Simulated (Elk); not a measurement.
**Collinear magnetic orders of InCo3N with Elk**

Wanted: the moments of InCo3N and the energy of each order that was tried.

Calculated with Elk 11.2.3 (patched build); PBE; all-electron APW+lo, Dirac cores, scalar-relativistic bands.

Most raw output is cut from this account.

## Step 1: The structure

Symmetry: Pm-3m, No. 221, cubic system. The conventional cell has a = 3.827 Å, b = 3.827 Å, c = 3.827 Å, α = 90.00°, β = 90.00°, γ = 90.00°. Nearest to In lie 12 Co at 2.71 Å. Nearest to Co lie 2 N at 1.91 Å. Nearest to N lie 6 Co at 1.91 Å. Farther neighbours and most contacts between anions are not listed.

The cell comes from a database of computed structures and need not be the stable phase.

## Step 2: Start 1: ferro +++

The parallel start comes first: it fits the smallest cell, keeps the most symmetry and shows whether parallel moments form.

Moments are seeded by fields in the spheres (the last three columns under atoms), set against the wanted direction and reduced each loop.

The input, elk.in:

```
tasks
  0
  33
  73

xctype
  20

rgkmax
  7.0

nempty
  14

swidth
  0.002

reducebf
  0.5

epsengy
  1e-05

maxscl
  100

lmaxi
  2

spinpol
  .true.

sppath
  './'

avec
  7.23217349094 0.00000000000 0.00000000000
  0.00000000000 7.23217349094 0.00000000000
  0.00000000000 0.00000000000 7.23217349094

atoms
  3
  'In.in'
  1
  0.0000000000 0.0000000000 0.0000000000   0.000000 0.000000 0.000000
  'Co.in'
  3
  0.5000000000 0.5000000000 0.0000000000   0.000000 0.000000 -0.100000
  0.5000000000 0.0000000000 0.5000000000   0.000000 0.000000 -0.100000
  0.0000000000 0.5000000000 0.5000000000   0.000000 0.000000 -0.100000
  'N.in'
  1
  0.5000000000 0.5000000000 0.5000000000   0.000000 0.000000 0.000000

ngridk
  6 6 6

plot3d
  0 0 0
  1 0 0
  0 1 0
  0 0 1
  20 20 20
```

The run is started by

```
$ OMP_NUM_THREADS=4 elk
```

Run time: 1.9 min. Hardware: 4 threads of Arm Neoverse V2, shared host; peak memory 0.43 GiB; 7.3 min of CPU time.

Spin moment in the muffin-tin sphere by atom:

```tsv
atom	spin moment in the muffin-tin sphere (μB)
In1	-0.053
Co2	0.909
Co3	0.909
Co4	0.909
N5	0.099
```

Read from the output:

```yaml
density_of_states_at_the_fermi_level: 2.740 states/eV/cell
moment_between_the_spheres: -0.08287 μB
magnetization: 2.690 μB
final_state: ferromagnetic
```

After 19 cycles the largest moment stands at 0.909 μB.

## Step 3: Run 2 (ferri ++-)

An opposed order shows whether the pairs that it reverses prefer unlike signs.

elk.in, as its differences from that of step 2:

```diff
@@ -2,4 +2,2 @@
   0
-  33
-  73
 
@@ -49,3 +47,3 @@
   0.5000000000 0.0000000000 0.5000000000   0.000000 0.000000 -0.100000
-  0.0000000000 0.5000000000 0.5000000000   0.000000 0.000000 -0.100000
+  0.0000000000 0.5000000000 0.5000000000   0.000000 0.000000 0.100000
   'N.in'
@@ -56,8 +54 @@
   6 6 6
-
-plot3d
-  0 0 0
-  1 0 0
-  0 1 0
-  0 0 1
-  20 20 20
```

The run is started by

```
$ OMP_NUM_THREADS=4 elk
```

Wall time 8.8 min (4 threads); peak memory 0.45 GiB; 34 min of CPU time.

Spin moment in the muffin-tin sphere by atom:

```tsv
atom	spin moment in the muffin-tin sphere (μB)
In1	-0.011
Co2	0.596
Co3	0.596
Co4	-0.662
N5	0.016
```

This step gave:

```yaml
density_of_states_at_the_fermi_level: 5.341 states/eV/cell
moment_between_the_spheres: -0.01860 μB
magnetization: 0.5179 μB
final_state: ferrimagnetic
```

It lies 43.8 meV a seeded atom over the first start, and its largest moment is 0.662 μB against 0.909 μB.

## Step 4: Run 3 (no spin polarisation)

This run holds no moments, which gives a state to set the others against.

The input, elk.in:

```
tasks
  0

xctype
  20

rgkmax
  7.0

nempty
  14

swidth
  0.002

epsengy
  1e-05

maxscl
  100

lmaxi
  2

sppath
  './'

avec
  7.23217349094 0.00000000000 0.00000000000
  0.00000000000 7.23217349094 0.00000000000
  0.00000000000 0.00000000000 7.23217349094

atoms
  3
  'In.in'
  1
  0.0000000000 0.0000000000 0.0000000000   0.000000 0.000000 0.000000
  'Co.in'
  3
  0.5000000000 0.5000000000 0.0000000000   0.000000 0.000000 0.000000
  0.5000000000 0.0000000000 0.5000000000   0.000000 0.000000 0.000000
  0.0000000000 0.5000000000 0.5000000000   0.000000 0.000000 0.000000
  'N.in'
  1
  0.5000000000 0.5000000000 0.5000000000   0.000000 0.000000 0.000000

ngridk
  6 6 6
```

The run is started by

```
$ OMP_NUM_THREADS=4 elk
```

Wall time 13 s (4 threads); peak memory 0.15 GiB.

Numbers from this step:

```yaml
density_of_states_at_the_fermi_level: 8.062 states/eV/cell
final_state: non-magnetic (no spin polarisation)
```

It lies 60.7 meV a seeded atom over the first start.

## Step 5: Energies of the orders

These are free energies at a smearing of 0.0544 eV, so its entropy term is in the differences. They are divided by the number of seeded atoms, so that cells of unlike size compare.

Orders:

```tsv
start	final state	typed order kept	energy over the lowest (meV a seeded atom)	largest sphere moment (μB)	net moment (μB a primitive cell)	DOS at the Fermi level (states/eV a primitive cell)	mesh matched	CPU time (s)
ferro +++	ferromagnetic	yes	0	0.9091	2.69	2.74	yes	437.1
ferri ++-	ferrimagnetic	yes	43.78	0.6619	0.5179	5.341	yes	2047
no spin polarisation	non-magnetic	-	60.72	0	0	8.062	yes	47.43
```

## Step 6: The lowest state with spin–orbit coupling

Orbital moments arise only with spin–orbit coupling, and measured moments hold them.

The run goes on from the saved lowest state, with the moments along the z axis of the cell.

The input, elk.in:

```
tasks
  1
  15

xctype
  20

rgkmax
  7.0

nempty
  14

swidth
  0.002

reducebf
  0.5

epsengy
  1e-05

maxscl
  100

lmaxi
  3

spinpol
  .true.

spinorb
  .true.

cmagz
  .true.

sppath
  './'

avec
  7.23217349094 0.00000000000 0.00000000000
  0.00000000000 7.23217349094 0.00000000000
  0.00000000000 0.00000000000 7.23217349094

atoms
  3
  'In.in'
  1
  0.0000000000 0.0000000000 0.0000000000   0.000000 0.000000 0.000000
  'Co.in'
  3
  0.5000000000 0.5000000000 0.0000000000   0.000000 0.000000 -0.000100
  0.5000000000 0.0000000000 0.5000000000   0.000000 0.000000 -0.000100
  0.0000000000 0.5000000000 0.5000000000   0.000000 0.000000 -0.000100
  'N.in'
  1
  0.5000000000 0.5000000000 0.5000000000   0.000000 0.000000 0.000000

ngridk
  6 6 6
```

The run is started by

```
$ OMP_NUM_THREADS=4 elk
```

The job ended after 5.9 min (4 threads; peak memory 0.54 GiB).

Spin moment in the muffin-tin sphere by atom:

```tsv
atom	spin moment in the muffin-tin sphere (μB)
In1	-0.053
Co2	0.906
Co3	0.906
Co4	0.906
N5	0.098
```

Read from the output:

```
density of states at the Fermi level : 2.801 states/eV/cell
moment between the spheres           : -0.08229 μB
magnetization                        : 2.681 μB
final state                          : ferromagnetic
```

Orbital moment <L> in the sphere by atom:

```tsv
atom	x (μB)	y (μB)	z (μB)	size
In1	0.0000	0.0000	0.0008	0.0008
Co2	0.0000	0.0000	0.0375	0.0375
Co3	0.0000	0.0000	-0.0036	0.0036
Co4	0.0000	0.0000	-0.0036	0.0036
N5	0.0000	0.0000	0.0025	0.0025
```

## Step 7: Summary of results

```json
{
  "lowest state found": "ferromagnetic (typed ferro +++)",
  "largest site moment": "0.909 μB",
  "next state": "ferrimagnetic, 43.8 meV a seeded atom higher",
  "energy gained by spin polarisation": "60.7 meV a seeded atom",
  "with spin–orbit coupling: largest spin moment and its orbital moment": "0.906 and 0.0375 μB"
}
```

What this shows: The lowest state found is ferromagnetic, reached from the start ferro +++, with moments up to 0.909 μB. The next state costs 44 meV a seeded atom. The orbital moment is almost quenched. Only 3 starts are shown; other collinear patterns, canted and longer-period orders are not. With a GGA and lmaxo under 10 this build's totals carry angular errors that reach some ten meV an atom in oxides, so smaller differences are in doubt.

[Logs and program files are shortened in this print: banners, set-up blocks, solver, clock and traceback lines can be left out without a mark of their own.]

[Logs are printed without paths, hosts, clocks, repeated set-up lines and the standing remarks that a program may print on its own settings, such as how far it seeks lower states.]

[Hosts, paths, dates, database ids (printed as entryN), source tags and the programs' standing remarks are cut or masked in the printed files.]

[Where a cell is said to come from a database of computed structures, the database is the Materials Project.]
